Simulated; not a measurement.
# Ag (fcc) as a reference phase

Wanted: Ag (fcc) at rest, in the settings of the defect cells.

Main program and level: unnamed code; plane-wave PAW DFT, r2SCAN; relaxation of a reference phase for chemical potentials; PAW set soft_1.

### Step 1. Set-up

The structure is cubic, space group Fm-3m (No. 225). Conventional cell: a = 4.086 Å, b = 4.086 Å, c = 4.086 Å, α = 90.00°, β = 90.00°, γ = 90.00°. Nearest to Ag lie 12 Ag at 2.89 Å.

### Step 2. Reference phase

Lattice and positions are set free, within the symmetry that the program keeps.

r2scan/input.yaml reads:

```yaml
crystal:
  lattice:
    - [0.0, 2.0431, 2.0431]
    - [2.0431, 0.0, 2.0431]
    - [2.0431, 2.0431, 0.0]
  atoms:
    - { symbol: Ag, position: [0.0, 0.0, 0.0] }
basis:
  ecutwfc: 500
  xc_grid: 2
hamiltonian:
  xc: r2scan
  pseudopotentials: { kind: paw, paw: { folder: soft_1 } }
kpoints:
  mp_grid: { grid: [16, 16, 16] }
scf:
  occupations: { method: fermi_dirac, width: 0.05 }
  max_iter: 150
output:
  forces: true
  stress: true
relax:
  f_tol: 0.01
  max_steps: 60
  cell: {}
checkpoint:
  write: "../r2scan.run"
  compress: false
  write_wavefunctions: false
  write_every: 100000
```

Started as:

```console
$ dft run input.yaml --threads 2 --pin off --max-ram 7536MiB --backend cpu --events-out ev --progress --plain --runs-dir out
```

Numbers of over 12 decimals in the logs are rounded to 6 here.

The program printed:

```text
[... repeated set-up lines and file paths are left out, and long positions are rounded to six places ...]
Engine: dft, aarch64-unknown-linux-gnu
Pseudopotentials: kind: paw
Pseudopotential: Ag, paw, valence charge 19, recommended cutoff 500 eV (meta_gga), soft_1/Ag.paw
Functional definition: r2SCAN
  parameter k0 = 0.174
  parameter k1 = 0.065
  parameter a1 = 4.9479
  exchange = r2scan_x(k0 = k0, k1 = k1, a1 = a1)
  correlation = r2scan_c
Crystal: 1 atoms, lattice volume = 17.057 Å³
Basis set: ecut = 500 eV, 411 PW (Γ), exchange–correlation on 48×48×48 points (8 copies of the dense FFT grid, shifted against one another)
Bands: 14, of which v1, the nominal top of the filled ones, is band 10 counted from 1 (9 counted from 0)
Symmetry: 48 space group operations
Space group: Fm-3m (ITA 225), of the structure as read, at distance tolerance 2.6e-5 Å
k-points: 145 of 4096
Non-local potential: Ag, projectors of the file, l = 0: 3, l = 1: 2, l = 2: 2, l = 3: 1
PAW form: soft (Blöchl's): semilocal exchange-correlation on the pseudo side does not see the compensation charge
PAW frozen core: Ag, regenerated for the run's functional (the file was generated under x = pbe(κ = 0.804, μ = 0.219515), c = pbe(β = 0.066725))
PAW one-centre angular grid: Ag, 590 points (default); XC on 160 Gauss nodes
Initial density: superposition of atomic densities (chi_scale 0.1, normalization cell)
Initial wavefunctions: pseudopotential atomic-orbital guess
Functional: x = r2scan, c = r2scan; τ floored in thin density (d = 2e-4 eV/Å³)
iter 1 solved again at ethr=2.96e-3 eV; its pass at ethr=3.10e-3 eV (dr2=5.62e-1 eV) is discarded
SCF iter   1: F=—  HF=-7604.143054 eV  |F-HF|=—  |Δ(HF+E_count)|=         —  Δρ=5.67e-2  dr2=5.72e-1  dr2_τ=1.15e-2  ethr=2.96e-3  ⟨swp⟩=1.0  Hψ=13661  notcnv=0
preconditioner: auto → none  [metal: Δε(μ)=0.200 eV  Ē_g=16.518 eV  σ=0.050 eV  W_gap=0.49  n_scr=8 (ndim 8)  ℏωp=29.8 eV  f_vac=0.000  D(μ)=0.31/eV (n_scr^D=0)  sad-step TF]
SCF iter   2: F=—  HF=-7603.998448 eV  |F-HF|=—  |Δ(HF+E_count)|=   1.45e-1  Δρ=1.93e-2  dr2=7.01e-2  dr2_τ=5.86e-3  ethr=2.96e-3  ⟨swp⟩=2.8  Hψ=3432  notcnv=0
SCF iter   3: F=—  HF=-7604.004183 eV  |F-HF|=—  |Δ(HF+E_count)|=   5.73e-3  Δρ=5.56e-3  dr2=4.41e-3  dr2_τ=2.66e-4  ethr=3.69e-4  ⟨swp⟩=2.3  Hψ=3591  notcnv=0  defer=7
SCF iter   4: F=—  HF=-7604.007162 eV  |F-HF|=—  |Δ(HF+E_count)|=   2.98e-3  Δρ=1.53e-3  dr2=3.25e-4  dr2_τ=1.33e-5  ethr=2.32e-5  ⟨swp⟩=2.0  Hψ=3510  notcnv=0  defer=7
SCF iter   5: F=—  HF=-7604.007133 eV  |F-HF|=—  |Δ(HF+E_count)|=   2.81e-5  Δρ=8.73e-5  dr2=8.23e-7  dr2_τ=1.67e-7  ethr=1.71e-6  ⟨swp⟩=2.2  Hψ=2915  notcnv=0  defer=7
SCF iter   6: F=—  HF=-7604.007121 eV  |F-HF|=—  |Δ(HF+E_count)|=   1.21e-5  Δρ=1.00e-5  dr2=9.48e-9  dr2_τ=2.17e-9  ethr=5.26e-10  ⟨swp⟩=4.5  Hψ=6300  notcnv=0
SCF iter   7: F=-7604.007121 eV  HF=-7604.007121 eV  |F-HF|=2.05e-10  |Δ(HF+E_count)|=   2.96e-8  Δρ=2.02e-6  dr2=5.41e-10  dr2_τ=6.26e-11  ethr=4.99e-11  ⟨swp⟩=2.0  Hψ=6393  notcnv=0
SCF 1 converged in 7 iterations: F = -7604.007121 eV  dr2 = 5.41e-10
  greatest PAW one-centre occupation: 1.003 electrons in one spin orbital (limit 2), on the Ag atom at site 0 (counted from 0), in its partial waves of l = 0
relax step   1: F+E_penalty+E_count = -7604.00712139 eV  Δ(F+E_penalty+E_count) = +0.000e0 eV  max|allowed force component| = 0.000e0 eV/Å  Δτ_max = 0.0000 Å  P = +1.462 GPa  Ω = 17.057 Å³  (7 SCF iters, dr2 threshold 1.00e-7 eV, accepted)
[... the SCF cycles and remarks between the steps are left out from here to the last step ...]
relax step   2: F+E_penalty+E_count = -7604.00731416 eV  Δ(F+E_penalty+E_count) = -1.928e-4 eV  max|allowed force component| = 0.000e0 eV/Å  Δτ_max = 0.0000 Å  P = -1.048 GPa  Ω = 17.473 Å³  energy of the carried Pulay correction = -2.545e-4 eV  (8 SCF iters, dr2 threshold 1.00e-7 eV, accepted)
relax step   3: F+E_penalty+E_count = -7604.00802493 eV  Δ(F+E_penalty+E_count) = -7.108e-4 eV  max|allowed force component| = 0.000e0 eV/Å  Δτ_max = 0.0000 Å  P = -0.037 GPa  Ω = 17.297 Å³  energy of the carried Pulay correction = -1.475e-4 eV  (7 SCF iters, dr2 threshold 1.00e-7 eV, accepted)
Initial wavefunctions: pseudopotential atomic-orbital guess (no wavefunctions were taken with the density)
iter 1 solved again at ethr=3.42e-8 eV; its pass at ethr=3.10e-3 eV (dr2=6.49e-6 eV) is discarded
SCF iter   1: F=—  HF=-7604.008192 eV  |F-HF|=—  |Δ(HF+E_count)|=         —  Δρ=4.01e-5  dr2=7.64e-8  dr2_τ=3.28e-7  ethr=3.42e-8  ⟨swp⟩=3.0  Hψ=15692  notcnv=0
SCF iter   2: F=—  HF=-7604.008186 eV  |F-HF|=—  |Δ(HF+E_count)|=   5.19e-6  Δρ=1.77e-5  dr2=1.28e-8  dr2_τ=7.30e-9  ethr=4.02e-10  ⟨swp⟩=2.0  Hψ=3416  notcnv=0
SCF iter   3: F=—  HF=-7604.008186 eV  |F-HF|=—  |Δ(HF+E_count)|=   1.59e-8  Δρ=9.88e-6  dr2=2.60e-9  dr2_τ=2.60e-9  ethr=6.72e-11  ⟨swp⟩=2.2  Hψ=2933  notcnv=0
SCF iter   4: F=—  HF=-7604.008186 eV  |F-HF|=—  |Δ(HF+E_count)|=   7.98e-9  Δρ=4.37e-6  dr2=5.01e-10  dr2_τ=4.80e-10  ethr=1.37e-11  ⟨swp⟩=2.7  Hψ=3219  notcnv=0
SCF iter   5: F=—  HF=-7604.008186 eV  |F-HF|=—  |Δ(HF+E_count)|=   1.82e-9  Δρ=9.58e-7  dr2=2.53e-11  dr2_τ=2.26e-11  ethr=2.64e-12  ⟨swp⟩=2.4  Hψ=3115  notcnv=0
SCF iter   6: F=-7604.008186 eV  HF=-7604.008186 eV  |F-HF|=9.09e-13  |Δ(HF+E_count)|=  9.19e-11  Δρ=1.04e-7  dr2=2.60e-13  dr2_τ=2.77e-13  ethr=1.00e-12  ⟨swp⟩=4.7  Hψ=7115  notcnv=0
SCF 4 converged in 6 iterations: F = -7604.008186 eV  dr2 = 2.60e-13
relax step   4: F+E_penalty+E_count = -7604.00818639 eV  Δ(F+E_penalty+E_count) = -1.615e-4 eV  max|allowed force component| = 0.000e0 eV/Å  Δτ_max = 0.0000 Å  P = -0.027 GPa  Ω = 17.297 Å³  stress off target by 2.68e-2 GPa  SCF on the basis re-selected at this cell (its energy is not comparable with the rows above)  (6 SCF iters)
basis re-selected at this cell: Δ(F+E_penalty+E_count) = -1.615e-4 eV, ΔP = +0.010 GPa vs the last step (what re-selecting the basis moved, of the pressure what is left beyond the Pulay correction that the steps carried, after the strain that the cell walked [...]
SCF converged after 6 iterations
Free energy (F): -7604.008186 eV
Harris-Foulkes:  -7604.008186 eV  (|F-HF|=9.09e-13)
Internal energy: -7604.005960 eV  (E = F + TS)
E sigma→0 (E₀):  -7604.007073 eV
Entropy (-TS):   -0.002226 eV (-2.226 meV/atom)
Fermi energy:    16.876551 eV
--- Per-component energies (eV) ---
  E_band       = -261.867870
  E_kinetic    = 468.959543
  E_local      = -2110.985260  (includes V_loc(G=0)·N_el)
  E_nonlocal   = 32.871099
  E_hartree    = 1037.105350
  E_xc         = -151.151124
  E_vxc        = -222.556881  (∫ρ·V_xc dr)
  E_paw        = -3977.534422  (= ΣΔE_a)
  E_vpaw       = -520.592654  (= ΣTr[D̂ρ^β])
  E_aug_tail   = 0.000158  (compensation charges beyond the density's cutoff)
  E_vtau       = 16.225409  (kinetic-family band-sum trace: ∫τ·v_τ [+ j·A + Jᵃ·Aᵃ] dr)
  E_ewald      = -2902.761999
  E_core_change = -0.509306  (= ΣΔE_core)
  E_smearing   = -0.002226  (= −TS)
  E_closure    = -0.000000  (closes the sum)
  Σ components = -7604.008186   (vs F -7604.008186, Δ=0.00e0)
--- Forces (eV/Å), atoms counted from 1 ---
  atom   1  Ag    -0.00000000     0.00000000    -0.00000000
  max |Σ_I F_I| component: 5.75e-32 eV/Å
--- Stress (GPa, compression-positive) ---
       -0.026816       0.000000      -0.000000
       -0.000000      -0.026816      -0.000000
       -0.000000      -0.000000      -0.026816
  P = ⅓ Tr σ = -0.0268 GPa (-0.268 kbar)
--- Relaxed structure (3 steps of the walk, 3 accepted, 1 SCFs on fresh bases) ---
  F+E_penalty+E_count = -7604.00818639 eV   max|allowed force component| = 0.000e0 eV/Å   (the final SCF, on the basis selected at the relaxed cell)
  cell:  # Å, volume = 17.2970 Å³
    - [0, 2.052645, 2.052645]
    - [2.052645, 0, 2.052645]
    - [2.052645, 2.052645, 0]
  atoms:
    - { symbol: Ag, position: [0.0, 0.0, 0.0] }
```

It took 10 s on 2 threads of Arm Neoverse V2, shared host; peak memory 0.31 GiB.

The steps of the relaxation:

```tsv
step	energy less that of the first step (eV)	largest force component (eV/Å)	pressure (GPa)	volume (Å³)
1	0.0000	0.0000	1.46	17.06
2	-0.0002	0.0000	-1.05	17.47
3	-0.0009	0.0000	-0.04	17.30
4*	-0.0011	0.0000	-0.03	17.30
```

Relaxation steps marked * repeat the geometry before them on a plane-wave basis chosen anew for their cell, so energy and pressure can jump there.

```tsv
conventional cell, symmetrised	before	after	change
a (Å)	4.086	4.105	+0.5 %
b (Å)	4.086	4.105	+0.5 %
c (Å)	4.086	4.105	+0.5 %
volume (Å³/atom)	17.06	17.30	+1.4 %
```

Final coordinates:

```xyz
1
Lattice="0.0000 2.0526 2.0526 2.0526 0.0000 2.0526 2.0526 2.0526 0.0000" Properties=species:S:1:pos:R:3 pbc="T T T"
Ag    0.0000    0.0000    0.0000
```

This step gave:

```
energy per atom on the program's zero : -7604.0071 eV
```

The relaxation ends with a pressure of -0.03 GPa.

### Step 3. Results

```json
{"volume per atom, start and end": "17.06 and 17.30 Å³", "cell vectors at the end, lengths": "2.903, 2.903, 2.903 Å"}
```

In words: The cell grew by 1.4 % in volume. The energy per atom is on the program's own zero and has a meaning only in differences between runs alike.

[Logs are printed without paths, hosts, clocks, repeated set-up lines and the standing remarks that a program may print on its own settings, such as how far it seeks lower states.]

[Elemental Th, Pa, Ac and Ra were run at their measured lattice, without relaxation.]

[Hosts, paths, dates, database ids (printed as entryN), source tags and the programs' standing remarks are cut or masked in the printed files.]
